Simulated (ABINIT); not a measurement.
## RbBr (Pm-3m): G0W0 in ABINIT against the bands in the self-energy

Aim: move the bands in the self-energy of a G0W0 run on RbBr (Pm-3m) over a wide range.

Main program and level: ABINIT 10.8.3; LDA and many-body steps on it, plane waves.

This is a report of a sequence of runs, with most program output left out.

### Step 1. Set-up

The structure is cubic, space group Pm-3m (No. 221). The conventional cell has a = 4.126 Å, b = 4.126 Å, c = 4.126 Å, α = 90.00°, β = 90.00°, γ = 90.00°. Rb has 8 Br at 3.57 Å nearest. Br has 8 Rb at 3.57 Å nearest. Farther neighbours and most contacts between anions are not listed.

The cell and positions are those that the Materials Project relaxed with its own functionals (PBE, PBE+U or r2SCAN), kept fixed. This is not the form that RbBr usually takes at ambient conditions.

### Step 2. Screening, 4×4×4 mesh, 122 bands, screening to 176.9 eV

This step: ABINIT 10.8.3; RPA screening on LDA, plane waves, norm-conserving pseudopotentials.

The RPA dielectric matrix is built and inverted for each q.

run.abi

```
acell 3*1.0 Angstrom
rprim 
  4.126077300000 0.000000000000 0.000000000000
  0.000000000000 4.126077300000 0.000000000000
  0.000000000000 0.000000000000 4.126077300000
ntypat 2
znucl 37 35
natom 2
typat 1 2
xred 
  0.000000000000 0.000000000000 0.000000000000
  0.500000000000 0.500000000000 0.500000000000
pp_dirpath "pseudos"
pseudos "Rb.upf, Br.upf"
ecut 18
ngkpt 4 4 4
nshiftk 1
shiftk 0 0 0
kptopt 1
chksymbreak 0
istwfk *1
occopt 1
irdwfk 1
optdriver 3
nband 122
ecuteps 6.5
inclvkb 2
awtr 1
symchi 1
indata_prefix "in"
outdata_prefix "out"
tmpdata_prefix "tmp"
```

The run is started by

```console
OMP_NUM_THREADS=1 mpirun -n 4 abinit run.abi > log
```

It took 35 s on 4 MPI ranks of Arm Neoverse V2, shared host; peak memory 0.66 GiB.

Numbers from this step:

```yaml
eps_infinity_with_local_fields_on_this_mesh_along_the_program_s_q_direction: 2.869
the_same_without_local_fields: 3.405
plasma_frequency: 17.72 eV
plane_waves_in_the_screening_matrix: 389
```

Local fields lower ε∞ by 16 %. On a Γ-centred mesh this coarse the value itself is usually too large, while a short band sum pulls it down.

### Step 3. 16 bands

This step: G0W0 on LDA, plane waves, norm-conserving pseudopotentials.

run.abi: that of step 2 with these lines changed.

```diff
@@ -23,8 +23,17 @@
 irdwfk 1
-optdriver 3
-nband 122
+optdriver 4
+nband 16
+gwcalctyp 0
+ecutsigx 18
+symsigma 1
+nkptgw 2
+kptgw 
+  0.5000000000 0.5000000000 0.0000000000
+  0.0000000000 0.0000000000 0.0000000000
+bdgw 
+  6 10
+  6 11
 ecuteps 6.5
-inclvkb 2
-awtr 1
-symchi 1
+irdscr 1
+ppmodel 1
 indata_prefix "in"
```

Elapsed: 5.7 s, on 4 MPI ranks; peak memory 0.72 GiB; 22 s of CPU time.

Numbers from this step:

- G0W0 gap on the points computed: 5.824 eV
- starting gap on the mesh: 3.673 eV
- k of the valence top: 0.5, 0.5, 0
- k of the conduction bottom: 0, 0, 0
- Z at the valence top: 0.823
- Z at the conduction bottom: 0.87
- least direct G0W0 gap on the computed points: 6.013 eV

### Step 4. 18 bands

run.abi: that of step 3 with these lines changed.

```diff
@@ -24,3 +24,3 @@
 optdriver 4
-nband 16
+nband 18
 gwcalctyp 0
```

It took 6.5 s on 4 MPI ranks; peak memory 0.72 GiB; 26 s of CPU time.

This step gave:

```
G0W0 gap on the points computed              : 5.808 eV
starting gap on the mesh                     : 3.673 eV
k of the valence top                         : 0.5, 0.5, 0
k of the conduction bottom                   : 0, 0, 0
Z at the valence top                         : 0.821
Z at the conduction bottom                   : 0.867
least direct G0W0 gap on the computed points : 6.01 eV
```

### Step 5. 36 bands

The self-energy is evaluated for the states that the input lists, and the levels follow from it, in one-shot runs by the linearised quasiparticle equation.

run.abi: that of step 4 with these lines changed.

```diff
@@ -24,3 +24,3 @@
 optdriver 4
-nband 18
+nband 36
 gwcalctyp 0
```

The job ended after 10 s (4 MPI ranks; peak memory 0.76 GiB; 40 s of CPU time).

Numbers from this step:

| Property | Result |
| --- | --- |
| G0W0 gap on the points computed | 6.039 eV |
| starting gap on the mesh | 3.673 eV |
| k of the valence top | 0.5, 0.5, 0 |
| k of the conduction bottom | 0, 0, 0 |
| least direct G0W0 gap on the computed points | 6.22 eV |

The gap on the mesh goes from 3.67 eV to 6.04 eV, a correction of +2.37 eV.

### Step 6. 74 bands

run.abi: that of step 5 with these lines changed.

```diff
@@ -24,3 +24,3 @@
 optdriver 4
-nband 36
+nband 74
 gwcalctyp 0
```

Run time: 19 s. Hardware: 4 MPI ranks; peak memory 0.85 GiB.

Numbers from this step:

* G0W0 gap on the points computed: 6.212 eV
* starting gap on the mesh: 3.673 eV
* k of the valence top: 0.5, 0.5, 0
* k of the conduction bottom: 0, 0, 0
* least direct G0W0 gap on the computed points: 6.384 eV

Against the run before, the gap moves by +0.173 eV.

### Step 7. 122 bands

run.abi: that of step 6 with these lines changed.

```diff
@@ -24,3 +24,3 @@
 optdriver 4
-nband 74
+nband 122
 gwcalctyp 0
```

Wall time 29 s (4 MPI ranks); peak memory 0.96 GiB.

This step gave:

```
G0W0 gap on the points computed              : 6.28 eV
starting gap on the mesh                     : 3.673 eV
k of the valence top                         : 0.5, 0.5, 0
k of the conduction bottom                   : 0, 0, 0
least direct G0W0 gap on the computed points : 6.449 eV
```

Against the run before, the gap moves by +0.068 eV.

### Step 8. Side by side

Times are wall times on 4 MPI ranks of Arm Neoverse V2, shared host, good to a factor of about two. A run's time includes the screening step that it read.

```csv
run,mesh,bands,screening cutoff (eV),DFT gap (eV),gap on the mesh (eV),direct (eV),ε∞ used,time
16 bands,4×4×4,16,176.9,3.673,5.824,6.013,2.87,40 s
18 bands,4×4×4,18,176.9,3.673,5.808,6.010,2.87,41 s
36 bands,4×4×4,36,176.9,3.673,6.039,6.220,2.87,45 s
74 bands,4×4×4,74,176.9,3.673,6.212,6.384,2.87,53 s
122 bands,4×4×4,122,176.9,3.673,6.280,6.449,2.87,64 s
```

### Step 9. Results

- 16 bands: 5.824 eV
- 18 bands: 5.808 eV
- 36 bands: 6.039 eV
- 74 bands: 6.212 eV
- 122 bands: 6.280 eV
- known limits: not at the basis limit; no spin-orbit coupling; coarse k mesh

The setting moved: bands in the self-energy. From 16 bands to 122 bands the gap moves by +0.46 eV. The last step still moves it by +0.068 eV. Bands and screening cutoff are coupled, so a series along one setting does not show full convergence. Bands and cutoff are finite, so the gap is not at the basis limit. The miss can reach some tenths of an eV and take either sign; the mesh is an error of its own. In the G0W0 runs levels were corrected at 2 k points alone, so a gap called «on the mesh» is the least over those, and an edge elsewhere would be missed. The 4×4×4 mesh is coarse for this cell, which bears on the long-range parts of exchange and screening. The many-body steps are scalar-relativistic: spin-orbit coupling is not in them.

[Paths, hosts, dates, memory and timing lines, banners, echoed tables and standing remarks are left out of the program output.]

[Logs are printed without paths, hosts, clocks, repeated set-up lines and the standing remarks that a program may print on its own settings, such as how far it seeks lower states.]

[Runs of the session that timed out or met a known fault of the program may be left out.]

[Hosts, paths, dates, database ids (printed as entryN), source tags and the programs' standing remarks are cut or masked in the printed files.]

[G0W0 gaps are taken among the corrected bands and points alone; a level outside them can change the order at an edge.]

[Where the unnamed code stands beside ABINIT at settings called matched, ABINIT's density can come from a denser mesh and the files from another edition; pairs whose starting gaps differed by over 0.03 eV were left out, so agreement reads better than it is.]
